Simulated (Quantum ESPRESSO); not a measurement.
# HfPbO3 (Pm-3m): what goes wrong in a phonon run, part 2 of 2

Aim: a sound run on HfPbO3 (Pm-3m), then inputs with one fault each.

Quantum ESPRESSO 7.5; DFT LDA, scalar-relativistic, plane waves, JTH PAW pseudopotentials.

So far. Step 2 (Ground state): The cell stands at -0.11 GPa, close enough for phonons.

## Step 3: Zone-centre response (continued)

Born charge (rows field, columns displacement), before the sum rule (e), principal values of the symmetric part by kind of site:

```
atom  atoms with these values    low  middle   high   mean
 Hf1                        1   5.67    5.67   5.67   5.67
 Pb2                        1   3.90    3.90   3.90   3.90
  O3                        3  -4.58   -2.52  -2.52  -3.21
```

In full for Hf1:

```
5.67 0.00 0.00
0.00 5.67 0.00
0.00 0.00 5.67
```

High-frequency dielectric tensor:

```
6.76 0.00 0.00
0.00 6.76 0.00
0.00 0.00 6.76
```

The acoustic modes at Γ come out as far as 0.7 cm⁻¹ from zero, where they should vanish, a small numerical error; the Born charges miss their sum rule by 0.054 e, too much: mesh or cutoff is short for the field response. The lowest optical mode is imaginary, 122i cm⁻¹, an instability at this level and on this k mesh.

## Step 4: Ground state: Gamma-only wave functions

File scf.in:

```
&control
   calculation = 'scf'
   prefix = 'x'
   outdir = './tmp'
   pseudo_dir = './pseudo'
   tprnfor = .true.
   tstress = .true.
/
&system
   ibrav = 0
   nat = 5
   ntyp = 3
   ecutwfc = 50.0
   ecutrho = 250.0
   occupations = 'fixed'
   nbnd = 24
/
&electrons
   conv_thr = 1.0d-10
   mixing_beta = 0.7
   electron_maxstep = 60
/
ATOMIC_SPECIES
 Hf    178.4900  Hf.upf
 Pb    207.2000  Pb.upf
 O      15.9990  O.upf
CELL_PARAMETERS angstrom
     4.071438623    0.000000000    0.000000000
     0.000000000    4.071438623    0.000000000
     0.000000000    0.000000000    4.071438623
ATOMIC_POSITIONS crystal
 Hf     0.500000000   0.500000000   0.500000000
 Pb     0.000000000   0.000000000   0.000000000
 O      0.000000000   0.500000000   0.500000000
 O      0.500000000   0.000000000   0.500000000
 O      0.500000000   0.500000000   0.000000000
K_POINTS gamma
```

Run with:

```bash
$ OMP_NUM_THREADS=1 mpirun -n 4 pw.x -nk 1 -in scf.in > scf.out
```

The program printed:

```text
[banners, grids, parts of the stress and lines that vanish by symmetry left out]
[banner, memory and clock lines left out]
Program PWSCF v.7.5

[...]
kinetic-energy cutoff     =      50.0000  Ry
     charge density cutoff     =     250.0000  Ry
     scf convergence threshold =      1.0E-10
[...]
Exchange-correlation= SLA PW NOGX NOGC
                           (   1   4   0   0   0   0   0)
[...]
48 Sym. Ops., with inversion, found
[...]
number of k points=     1
[...]
End of self-consistent calculation
[...]
highest occupied, lowest unoccupied level (ev):    10.3866   12.4635
!    total energy              =   -1648.29715745 Ry
[...]
convergence has been achieved in  21 iterations
[...]
atom    1 type  1   force =     0.00000000    0.00000000    0.00000000
     atom    2 type  2   force =     0.00000000    0.00000000    0.00000000
     atom    3 type  3   force =     0.00000000    0.00000000    0.00000000
     atom    4 type  3   force =     0.00000000    0.00000000    0.00000000
     atom    5 type  3   force =     0.00000000    0.00000000    0.00000000
     Total force =     0.000000     Total SCF correction =     0.000009
[...]
total   stress  (Ry/bohr**3)                   (kbar)     P=      205.25
[...]
XML data file, charge density, pseudopotentials, collected wavefunctions
```

The job ended after 3.8 s (4 MPI ranks of Arm Neoverse V1, shared host).

The program raised no error, yet the settings are not those of a careful run.

The fault: Gamma-only wave functions; the pressure is 20.52 GPa against -0.1100 GPa in the sound run.

ph.x needs complex wavefunctions on a k mesh.

## Step 5: Response at one wavevector: Gamma-only wave functions

The response is run on the faulty ground state of the step before.

File ph.in:

```
phonons
&inputph
   prefix = 'x'
   outdir = './tmp'
   fildyn = 'b.dyn'
   tr2_ph = 1.0d-18
   niter_ph = 50
/
0.500000000000 0.000000000000 0.000000000000
```

Run with:

```bash
$ OMP_NUM_THREADS=1 mpirun -n 4 ph.x -nk 1 -in ph.in > ph.out
```

The program printed:

```text
[banner, memory and clock lines left out]
Program PHONON v.7.5

     ./tmp/x.save/

     file Hf.upf: wavefunction(s)  5S 5P 6P 5D 0D renormalized
     file Pb.upf: wavefunction(s)  0S 6P 0P 5D 0D renormalized
     file O.upf: wavefunction(s)  0S 2P 0P renormalized

     IMPORTANT: XC functional enforced from input :
     Exchange-correlation= PW
                           (   1   4   0   0   0   0   0)
     Any further DFT definition will be discarded
     Please, verify this is what you really want

     Reading collected, re-writing distributed wavefunctions in ./tmp/

 %%%%%%%%%%%%%%%%%%%%%%%%%%%%%%%%%%%%%%%%%%%%%%%%%%%%%%%%%%%%%%%%%%%%%%%%%%%%%%
     Error in routine phq_readin (1):
     cannot start from pw.x data file using Gamma-point tricks
 %%%%%%%%%%%%%%%%%%%%%%%%%%%%%%%%%%%%%%%%%%%%%%%%%%%%%%%%%%%%%%%%%%%%%%%%%%%%%%

     stopping ...
```

It took 1.1 s on 4 MPI ranks.

The program refused the input: “Error in routine phq_readin (1): cannot start from pw.x data file using Gamma-point tricks”.

The fault: Gamma-only wave functions.

ph.x needs complex wavefunctions on a k mesh.

## Step 6: Response at one wavevector: a field response off the zone centre

A fault is put into the input on purpose.

It starts from a fresh copy of the ground state of step 2.

File ph.in:

```
phonons
&inputph
   prefix = 'x'
   outdir = './tmp'
   fildyn = 'b.dyn'
   tr2_ph = 1.0d-18
   epsil = .true.
/
0.300000000000 0.000000000000 0.000000000000
```

Run with:

```bash
$ OMP_NUM_THREADS=1 mpirun -n 4 ph.x -nk 4 -in ph.in > ph.out
```

The program printed:

```text
[banner, memory and clock lines left out]
Program PHONON v.7.5

 %%%%%%%%%%%%%%%%%%%%%%%%%%%%%%%%%%%%%%%%%%%%%%%%%%%%%%%%%%%%%%%%%%%%%%%%%%%%%%
     Error in routine phq_readin (1):
     gamma is needed for elec.field
 %%%%%%%%%%%%%%%%%%%%%%%%%%%%%%%%%%%%%%%%%%%%%%%%%%%%%%%%%%%%%%%%%%%%%%%%%%%%%%

     stopping ...
```

Wall time 0.48 s (4 MPI ranks).

The program refused the input: “Error in routine phq_readin (1): gamma is needed for elec.field”.

The fault: a field response off the zone centre.

A homogeneous field has q = 0; epsil belongs to the run at Γ.

## Step 7: Summary of results

| Item | Value |
| --- | --- |
| Gamma-only wave functions (pw.x) | ran to the end; the pressure is 20.52 GPa against -0.1100 GPa in the sound run |
| Gamma-only wave functions (ph.x) | refused: Error in routine phq_readin (1): cannot start from pw.x data file using Gamma-point tricks |
| A field response off the zone centre (ph.x) | refused: Error in routine phq_readin (1): gamma is needed for elec.field |

**Reading.** An error message ends the chain for Gamma-only wave functions and a field response off the zone centre.

[Host names and launcher messages were left out of these logs when they were recorded.]

[Logs are printed without paths, hosts, clocks, repeated set-up lines and the standing remarks that a program may print on its own settings, such as how far it seeks lower states.]

[Hosts, paths, dates, database ids (printed as entryN), source tags and the programs' standing remarks are cut or masked in the printed files.]
